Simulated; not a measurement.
# LaSi2Ru3: parallel and opposed starts

Aim: find out whether LaSi2Ru3 keeps magnetic moments.

Program: an electronic-structure code. Level of theory: PBE with U = 1.8 eV on Ru d, ortho-atomic projectors; plane waves, U on orthogonalised atomic orbitals unless named otherwise, collinear spin, no spin–orbit coupling. Results are calculated unless marked as measured.

Most raw output is cut from this account.

## Step 1: The starting structure

It takes space group P6_3/m (No. 176, hexagonal). The conventional cell has a = 5.676 Å, b = 5.676 Å, c = 7.120 Å, α = 90.00°, β = 90.00°, γ = 120.00°. Nearest to La lie 6 Si at 3.28 Å and 12 Ru at 3.28 to 3.42 Å and 2 La at 3.56 Å. Nearest to Si lie 6 Ru at 2.39 to 2.45 Å and 3 Si at 3.28 Å and 3 La at 3.28 Å. Ru has 4 Si at 2.39 to 2.45 Å and 4 Ru at 2.76 to 2.93 Å and 4 La at 3.28 to 3.42 Å nearest. Farther neighbours are not listed.

## Step 2: Probe run

One run in the crystal's own cell, under PBE with U = 1.8 eV on Ru d, ortho-atomic projectors, shows which elements keep a moment. Transition or f elements with 0.3 μB or more enter the spin model; moments induced on other atoms do not.

input.yaml reads:

```yaml
crystal:
  lattice:
    - [5.676, 0.0, 0.0]
    - [-2.838, 4.915560192, 0.0]
    - [0.0, 0.0, 7.12]
  atoms:
    - { symbol: La, position: [0.0, 0.0, 0.0] }
    - { symbol: La, position: [0.0, 0.0, 0.5] }
    - { symbol: Si, position: [0.333333333, 0.666666667, 0.0] }
    - { symbol: Si, position: [0.666666667, 0.333333333, 0.5] }
    - { symbol: Si, position: [0.666666667, 0.333333333, 0.0] }
    - { symbol: Si, position: [0.333333333, 0.666666667, 0.5] }
    - { symbol: Ru, position: [0.48, 0.99, 0.25], spin: 1.5 }
    - { symbol: Ru, position: [0.49, 0.48, 0.75], spin: 1.5 }
    - { symbol: Ru, position: [0.01, 0.49, 0.25], spin: 1.5 }
    - { symbol: Ru, position: [0.52, 0.01, 0.75], spin: 1.5 }
    - { symbol: Ru, position: [0.51, 0.52, 0.25], spin: 1.5 }
    - { symbol: Ru, position: [0.99, 0.51, 0.75], spin: 1.5 }
magnetization:
  spin_polarized: true
kpoints:
  mp_grid: { grid: [8, 8, 6] }
hamiltonian:
  xc: pbe
  hubbard:
    sites: [{ species: Ru, l: d, u_eff: 1.8 }]
    projectors: ortho-atomic
scf:
  occupations: { method: fermi_dirac, width: 0.1 }
output:
  eigenvalues: true
```

Run with:

```
dft run input.yaml --threads 8 --pin off --max-ram 61440MiB --backend cuda --events-out ev --progress --plain --runs-dir out --max-vram 78GiB
```

It took 6.3 s on 1 × NVIDIA GB200 with 8 threads of Arm Neoverse V2, shared host; peak memory 1.5 GiB; 24 s of CPU time.

No atom keeps a moment above 0.05 μB.

The run ends non-magnetic; no element reaches 0.3 μB.

## Step 3: Parallel+++++ start

The parallel start is run again with a narrower occupation width, which is kinder to small moments.

input.yaml: that of step 2 with these lines changed.

```diff
@@ -28,3 +28,3 @@
 scf:
-  occupations: { method: fermi_dirac, width: 0.1 }
+  occupations: { method: fermi_dirac, width: 0.08 }
 output:
```

Wall time 6.4 s (1 × NVIDIA GB200 with 8 threads); peak memory 1.5 GiB.

No atom keeps a moment above 0.05 μB.

The run ends non-magnetic.

## Step 4: Compensated +++−−− start

Some crystals lose a parallel moment but keep an opposed one, so this pattern is tried.

input.yaml: that of step 3 with these lines changed.

```diff
@@ -15,5 +15,5 @@
     - { symbol: Ru, position: [0.01, 0.49, 0.25], spin: 1.5 }
-    - { symbol: Ru, position: [0.52, 0.01, 0.75], spin: 1.5 }
-    - { symbol: Ru, position: [0.51, 0.52, 0.25], spin: 1.5 }
-    - { symbol: Ru, position: [0.99, 0.51, 0.75], spin: 1.5 }
+    - { symbol: Ru, position: [0.52, 0.01, 0.75], spin: -1.5 }
+    - { symbol: Ru, position: [0.51, 0.52, 0.25], spin: -1.5 }
+    - { symbol: Ru, position: [0.99, 0.51, 0.75], spin: -1.5 }
 magnetization:
```

Elapsed: 27 s, on 1 × NVIDIA GB200 with 8 threads; peak memory 3.6 GiB.

No atom keeps a moment above 0.05 μB.

The run ends non-magnetic.

## Step 5: Compensated ++−+−− start

input.yaml: that of step 4 with these lines changed.

```diff
@@ -14,4 +14,4 @@
     - { symbol: Ru, position: [0.49, 0.48, 0.75], spin: 1.5 }
-    - { symbol: Ru, position: [0.01, 0.49, 0.25], spin: 1.5 }
-    - { symbol: Ru, position: [0.52, 0.01, 0.75], spin: -1.5 }
+    - { symbol: Ru, position: [0.01, 0.49, 0.25], spin: -1.5 }
+    - { symbol: Ru, position: [0.52, 0.01, 0.75], spin: 1.5 }
     - { symbol: Ru, position: [0.51, 0.52, 0.25], spin: -1.5 }
```

Wall time 30 s (1 × NVIDIA GB200 with 8 threads); peak memory 3.6 GiB.

No atom keeps a moment above 0.05 μB.

The run ends non-magnetic.

## Step 6: Summary of results

```json
{"start “parallel ++++++”": "non-magnetic", "start “compensated +++−−−”": "non-magnetic", "start “compensated ++−+−−”": "non-magnetic"}
```

What this shows: LaSi2Ru3 keeps no moment at this level from any start that finished.

[Logs and program files are shortened in this print: banners, set-up blocks, solver, clock and traceback lines can be left out without a mark of their own.]

[Logs are printed without paths, hosts, clocks, repeated set-up lines and the standing remarks that a program may print on its own settings, such as how far it seeks lower states.]

[Hosts, paths, dates, database ids (printed as entryN), source tags and the programs' standing remarks are cut or masked in the printed files.]

[Where a cell is said to come from a database of computed structures, the database is the Materials Project.]
